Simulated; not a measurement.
# CaI2 (model structure) sheet: optical absorption, part 2 of 2

Wanted: the polarisability per area and the absorbance of a CaI2 (model structure) sheet. The cell was made here by substitution or stacking, whether or not such a phase is known.

DFT, PBE, plane-wave PAW, default files, scalar-relativistic, independent-particle optical response without local fields.

So far. Step 3 (Ground state and bands): There is a gap, 3.92 eV on the path, so no carriers' term is needed.

## Step 4: Spectrum

With the density converged, the vertical transitions are summed over the zone.

This step: DFT, PBE, plane-wave PAW, default files, scalar-relativistic, independent-particle optical response without local fields.

The input, input.yaml:

```yaml
crystal:
  lattice:
    - [4.5405305464, 2.9e-09, 0.0]
    - [-2.2702652757, 3.9322147983, 0.0]
    - [0.0, 0.0, 18.53]
  atoms:
    - { symbol: I, position: [0.0, 0.0, 0.5952052484] }
    - { symbol: I, position: [0.6666666667, 0.3333333333, 0.4047947516] }
    - { symbol: Ca, position: [0.3333333333, 0.6666666667, 0.5] }
kpoints:
  mp_grid: { grid: [7, 7, 1] }
scf:
  occupations: { method: fixed }
hamiltonian:
  xc: pbe
  pseudopotentials: { kind: paw }
output:
  optics:
    e_range: [0, 15]
    de: 0.05
    sigma: 0.05
    nscf_kmesh: { grid: [12, 12, 1] }
    bands: { spectra_wanted_up_to: 15 }
```

Launch:

```bash
$ dft run input.yaml --threads 4 --pin off --max-ram 8192MiB --backend cpu --events-out ev --progress --plain --runs-dir out
```

Numbers of over 12 decimals in the logs are rounded to 6 here.

The program printed:

```text
[...]
Crystal: 3 atoms, lattice volume = 330.841 Å³
Basis set: ecut = 420 eV, 6475 PW (Γ)
Bands: 27, of which v1, the nominal top of the filled ones, is band 22 counted from 1 (21 counted from 0)
Symmetry: 12 space group operations
[...]
k-points: 8 of 49
[...]
SCF iter   1: F=—  HF=-16847.614843 eV  |F-HF|=—  |Δ(HF+E_count)|=         —  Δρ=3.76e-4  dr2=6.27e-4  ethr=1.77e-3  ⟨swp⟩=8.4  Hψ=1171  notcnv=0  defer=27
[...]
SCF iter  10: F=-16847.616860 eV  HF=-16847.616860 eV  |F-HF|=1.82e-11  |Δ(HF+E_count)|=  7.28e-12  Δρ=8.20e-9  dr2=2.51e-13  ethr=1.00e-12  ⟨swp⟩=18.5  Hψ=1597  notcnv=0
SCF 1 converged in 10 iterations: F = -16847.616860 eV  dr2 = 2.51e-13
[...]
output.optics: what the bands over the 81 summed would add to eps1, eps2 and the energy-loss function is held between a lower and an upper bound (7 Lanczos steps). eps1, eps2 and their loss function (loss_summed_bands) are given on every row as the summed bands alone make them. Along an axis, on a row where the two bounds hold the loss function to about 1 % of the greater of itself and 0.5 % of |1/eps|, its cell (loss_completed) is given, with the completed eps1 and eps2 that it is formed of (a cell that is left empty reads nan in the table and null in the record). The two bounds hold it so along every axis on all 301 rows up to 15.000 eV. [rest of the remark cut]
SCF converged after 10 iterations
Free energy (F): -16847.616860 eV
[...]
Internal energy: -16847.616860 eV  (E = F + TS)
E sigma→0 (E₀):  -16847.616860 eV
Fermi energy:    -2.838155 eV
[...]
--- Band table (eV; the first three rows and the last of 8) ---
  k-point 0: bands = [... 18 lower, -3.4655, -3.1404, -2.8382, -2.8382, 1.6686, 1.8126, 1.8126, 2.2084, ... 1 higher]
  k-point 1: bands = [... 18 lower, -3.4836, -3.2663, -3.0236, -2.9560, 1.6138, 2.0072, 2.0925, 2.4007, ... 1 higher]
  k-point 2: bands = [... 18 lower, -3.7871, -3.5165, -3.2018, -3.1098, 1.3110, 2.3764, 2.4013, 2.6863, ... 1 higher]
  k-point 7: bands = [... 18 lower, -4.1904, -3.7524, -3.5587, -3.3969, 1.9810, 2.0767, 2.5283, 2.9907, ... 1 higher]
```

It took 39 s on 4 threads of Arm Neoverse V2, shared host; peak memory 1.3 GiB; 2.4 min of CPU time.

Numbers from this step:

| Item | Value |
| --- | --- |
| static polarisability along x | 1.798 Å |
| onset (0.5 % absorbance, or the direct gap if higher) | 4.409 eV |
| strongest absorbance peak | 6.608 eV |
| peak absorbance | 18.54 % |
| least direct gap on the mesh | 4.409 eV |
| bands summed | 81 |
| spectra valid up to | 19.58 eV |
| program's estimate of the k-sum error in Im epsilon | 0.06 % |
| electrons in the f-sum | 24.07 |

The absorbance of the free sheet, E ∥ x or y has structure finer than the step of the table below, so its rows give means over 0.5 eV, whole bins alone (the curve runs from 0 to 15 eV). Peaks (eV: height): 4.60: 17.5, 5.55: 12.4, 6.00: 16.3, 6.60: 18.5, 7.95: 11.4, 9.55: 10.7, 10.05: 12.1.

Table of absorbance of the free sheet, E ∥ x or y by photon energy; means over each step:

| photon energy (eV) | absorbance of the free sheet, E ∥ x or y (%) |
| --- | --- |
| 4.0 | 0 |
| 4.5 | 7.73 |
| 5.0 | 7.59 |
| 5.5 | 8.76 |
| 6.0 | 13.3 |
| 6.5 | 14.1 |
| 7.0 | 13.6 |
| 7.5 | 9.88 |
| 8.0 | 9.91 |
| 8.5 | 8.10 |
| 9.0 | 9.44 |
| 9.5 | 9.50 |
| 10.0 | 10.0 |
| 10.5 | 5.93 |
| 11.0 | 6.33 |
| 11.5 | 4.83 |
| 12.0 | 3.87 |
| 12.5 | 3.67 |
| 13.0 | 4.52 |
| 13.5 | 3.26 |
| 14.0 | 2.94 |
| 14.5 | 3.28 |

The Im polarisability per area, E ∥ x or y has structure finer than the step of the table below, so its rows give means over 0.5 eV, whole bins alone (the curve runs from 0 to 15 eV). Peaks (eV: height): 4.60: 7.35, 5.55: 4.04, 6.00: 5.17, 6.60: 5.47, 10.05: 2.16, 10.85: 1.60.

Table of Im polarisability per area, E ∥ x or y by photon energy; means over each step:

| photon energy (eV) | Im polarisability per area, E ∥ x or y (Å) |
| --- | --- |
| 4.0 | 0 |
| 4.5 | 3.10 |
| 5.0 | 2.60 |
| 5.5 | 2.76 |
| 6.0 | 4.06 |
| 6.5 | 4.02 |
| 7.0 | 3.56 |
| 7.5 | 2.31 |
| 8.0 | 2.17 |
| 8.5 | 1.64 |
| 9.0 | 1.83 |
| 9.5 | 1.74 |
| 10.0 | 1.76 |
| 10.5 | 0.956 |
| 11.0 | 0.979 |
| 11.5 | 0.698 |
| 12.0 | 0.528 |
| 12.5 | 0.478 |
| 13.0 | 0.573 |
| 13.5 | 0.393 |
| 14.0 | 0.340 |
| 14.5 | 0.368 |

Re polarisability per area, E ∥ x or y against photon energy:

| photon energy (eV) | Re polarisability per area, E ∥ x or y (Å) |
| --- | --- |
| 0.0 | 1.80 |
| 0.5 | 1.81 |
| 1.0 | 1.84 |
| 1.5 | 1.90 |
| 2.0 | 2.00 |
| 2.5 | 2.14 |
| 3.0 | 2.36 |
| 3.5 | 2.72 |
| 4.0 | 3.48 |
| 4.5 | 8.91 |
| 5.0 | 1.74 |
| 5.5 | 3.55 |
| 6.0 | 2.12 |
| 6.5 | 1.64 |
| 7.0 | -0.570 |
| 7.5 | -1.06 |
| 8.0 | -0.889 |
| 8.5 | -0.972 |
| 9.0 | -0.498 |
| 9.5 | -0.573 |
| 10.0 | -0.613 |
| 10.5 | -1.31 |
| 11.0 | -1.34 |
| 11.5 | -1.05 |
| 12.0 | -0.771 |
| 12.5 | -0.483 |
| 13.0 | -0.674 |
| 13.5 | -0.635 |
| 14.0 | -0.582 |
| 14.5 | -0.399 |
| 15.0 | -0.497 |

## Step 5: Static response with local fields

A static field by perturbation theory: the induced potential is included, and the Born charges come with it.

This step: DFT, PBE, plane-wave PAW, default files, scalar-relativistic, static field response by perturbation theory with local fields.

input.yaml, the sections that differ from step 4:

```yaml
crystal:
  lattice:
    - [4.5405305464, 2.9e-09, 0.0]
    - [-2.2702652757, 3.9322147983, 0.0]
    - [0.0, 0.0, 18.53]
  atoms:
    - { symbol: I, position: [0.0, 0.0, 0.5952052484] }
    - { symbol: I, position: [0.6666666667, 0.3333333333, 0.4047947516] }
    - { symbol: Ca, position: [0.3333333333, 0.6666666667, 0.5] }
  periodic: [true, true, false]
dielectric: {}
# kpoints, scf, hamiltonian: as in step 4
# output: removed
```

The program printed:

```text
[...]
Warning: crystal.symmetry: narrowed to the stabiliser of the run's FFT grids — unitary ops 12 → 6. A dielectric: run reduces its k-points by its symmetry operations and, unless it solves one direction alone, fills in the field directions that it does not solve by them, which is exact only for operations that map its FFT grids onto themselves: under any other, a row that it fills in would bear another direction's share of the grids' error, or an atom's Born charges a like atom's. Excluded: 6 operations. The run can therefore solve more perturbations, solve them on more k-points, or both, and cost more. [rest of the remark cut]
[...]
Crystal: 3 atoms, lattice volume = 550.925 Å³
Basis set: ecut = 420 eV, 10813 PW (Γ), exchange–correlation on 64×64×432 points (8 copies of the dense FFT grid, shifted against one another)
Bands: 27, of which v1, the nominal top of the filled ones, is band 22 counted from 1 (21 counted from 0)
Symmetry: 12 space group operations
k-points: 16 of 49 (irreducible under 2 space group operations, time reversal used)
[...]
SCF iter   1: F=—  HF=-16847.615722 eV  |F-HF|=—  |Δ(HF+E_count)|=         —  Δρ=2.88e-4  dr2=5.06e-4  ethr=1.77e-3  ⟨swp⟩=10.8  Hψ=2763  notcnv=0  defer=53
[...]
SCF iter  10: F=-16847.616819 eV  HF=-16847.616819 eV  |F-HF|=5.09e-11  |Δ(HF+E_count)|=  3.17e-10  Δρ=1.42e-8  dr2=1.62e-12  ethr=1.00e-12  ⟨swp⟩=26.8  Hψ=3521  notcnv=0
SCF 1 converged in 10 iterations: F = -16847.616819 eV  dr2 = 1.62e-12
[...]
DFPT response loops at Γ: preconditioner auto → none (the input reference at scf.mixing.eps_inf says where Resta's filter doesn't serve); β = 0.50; Broyden in place of MSR1
── the response to a field inside a basis, on 8×8×1 k-points: an SCF that follows is theirs, and a resumed run solves both again ──
Bands: 23, of which v1, the nominal top of the filled ones, is band 22 counted from 1 (21 counted from 0)
k-points: 20 of 64 (irreducible under 2 space group operations, time reversal used)
[...]
Eigensolver: Dense (20 Hₖ)
SCF iter   1: F=—  HF=-16847.609010 eV  |F-HF|=—  |Δ(HF+E_count)|=         —  Δρ=3.68e-5  dr2=1.69e-6  ethr=1.00e-1
[...]
SCF iter   3: F=-16847.609015 eV  HF=-16847.609015 eV  |F-HF|=1.94e-8  |Δ(HF+E_count)|=   1.58e-6  Δρ=1.58e-6  dr2=8.89e-9  ethr=1.04e-9
SCF 1 converged in 3 iterations: F = -16847.609015 eV  dr2 = 8.89e-9
[...]
SCF converged after 10 iterations
Free energy (F): -16847.616819 eV
[...]
Internal energy: -16847.616819 eV  (E = F + TS)
E sigma→0 (E₀):  -16847.616819 eV
Fermi energy:    -6.736371 eV
[...]
--- Band table (eV; the first three rows and the last of 16) ---
  k-point 0: bands = [... 18 lower, -7.3637, -7.0386, -6.7364, -6.7364, -2.2295, -2.0856, -2.0856, -1.6886, ... 1 higher]
  k-point 1: bands = [... 18 lower, -7.3818, -7.1645, -6.9218, -6.8542, -2.2844, -1.8910, -1.8057, -1.4968, ... 1 higher]
  k-point 2: bands = [... 18 lower, -7.6853, -7.4148, -7.1000, -7.0080, -2.5872, -1.5218, -1.4970, -1.2122, ... 1 higher]
  k-point 15: bands = [... 18 lower, -7.7205, -7.5608, -7.3602, -7.1337, -2.3982, -1.7270, -1.2386, -1.0101, ... 1 higher]
--- Dielectric response (ions clamped): 3 representative field directions + reference, inside a basis on a mesh of 64 k-points (Σ response iterations 18) ---
  ε∞ (high-frequency dielectric tensor):
        1.627638     0.000000     0.000000
        0.000000     1.627638    -0.000000
        0.000000    -0.000000     1.164582
  α∞ (the layer's polarisability for a field applied outside it; Å, Gaussian; ε∞ is over the cell's 30.857 Å):
        1.541160     0.000000     0.000000
        0.000000     1.541160    -0.000000
        0.000000    -0.000000     0.404130
  Born effective charges Z* (e; rows j = field, columns β = displacement):
    site 0:
        -1.24534   -0.00000   -0.00000
        -0.00000   -1.24534    0.00000
        -0.00000    0.00000   -0.22721
    site 1:
        -1.24534   -0.00000   -0.00000
        -0.00000   -1.24534    0.00000
        -0.00000    0.00000   -0.22721
    site 2:
         2.49068    0.00000    0.00000
         0.00000    2.49068   -0.00000
         0.00000   -0.00000    0.45442
  Z* charge neutrality: 1.832e-3 e pre-enforcement
  solved inside a basis spanned on kpoints, on 8×8×1 k-points, its susceptibility summed on 12×12×1: ε∞ is read to err by 2.6e-3, Z* by 1.9e-2 e (field_mesh: kpoints solves on kpoints); Z* is corrected for what the basis lacks
```

Wall time 64 s (4 threads); peak memory 1.8 GiB; 4 min of CPU time.

Numbers from this step:

* static polarisability along x: 1.541 Å

Polarisability per area with local fields (Å):

```
1.54 0.00 0.00
0.00 1.54 0.00
0.00 0.00 0.40
```

Diagonal elements. Born, by row:

| atom | Z*xx (e) | Z*yy (e) | Z*zz (e) |
| --- | --- | --- | --- |
| I1 | -1.245 | -1.245 | -0.227 |
| I2 | -1.245 | -1.245 | -0.227 |
| Ca3 | 2.491 | 2.491 | 0.454 |

The principal values of the polarisability per area with local fields are 0.40, 1.54 and 1.54 Å.

## Step 6: Summary of results

```json
{"gap on the path": "3.92 eV", "least direct gap on the path": "4.41 eV", "static polarisability along x": "1.80 Å", "onset (0.5 % absorbance, or the direct gap if higher)": "4.41 eV", "strongest absorbance peak": "6.61 eV", "peak absorbance": "18.5 %", "static polarisability along x (static response with local fields)": "1.54 Å"}
```

In words: At this level (PBE, independent particles) the CaI2 sheet has a static in-plane polarisability of 1.80 Å (1.54 Å with local fields) and absorbs 0.0 % of green light at normal incidence. The gap is indirect (3.92 eV), so absorption without phonons can begin only at the direct gap of 4.41 eV. In the base run the highest peak of the absorbance is 18.5 % of normally incident light, at 6.61 eV (E ∥ x, up to 15 eV). With local fields and the functional's kernel the static response is 1.54 against 1.80 for independent particles (-14 %). In the base spectrum excitons and phonon-assisted transitions are missing, and so are local fields; PBE gaps are as a rule too small, which pulls the onset down and the polarisability up. In the base run ε includes the program's bounded estimate of what the bands above those summed add. Spin-orbit coupling is left out although heavy atoms are present. In the base run the cell is 18.5 Å high, and the in-plane polarisability is (ε − 1) times that height over 4π; a run in another cell uses its own height.

[Logs are printed without paths, hosts, clocks, repeated set-up lines and the standing remarks that a program may print on its own settings, such as how far it seeks lower states.]

[Hosts, paths, dates, database ids (printed as entryN), source tags and the programs' standing remarks are cut or masked in the printed files.]
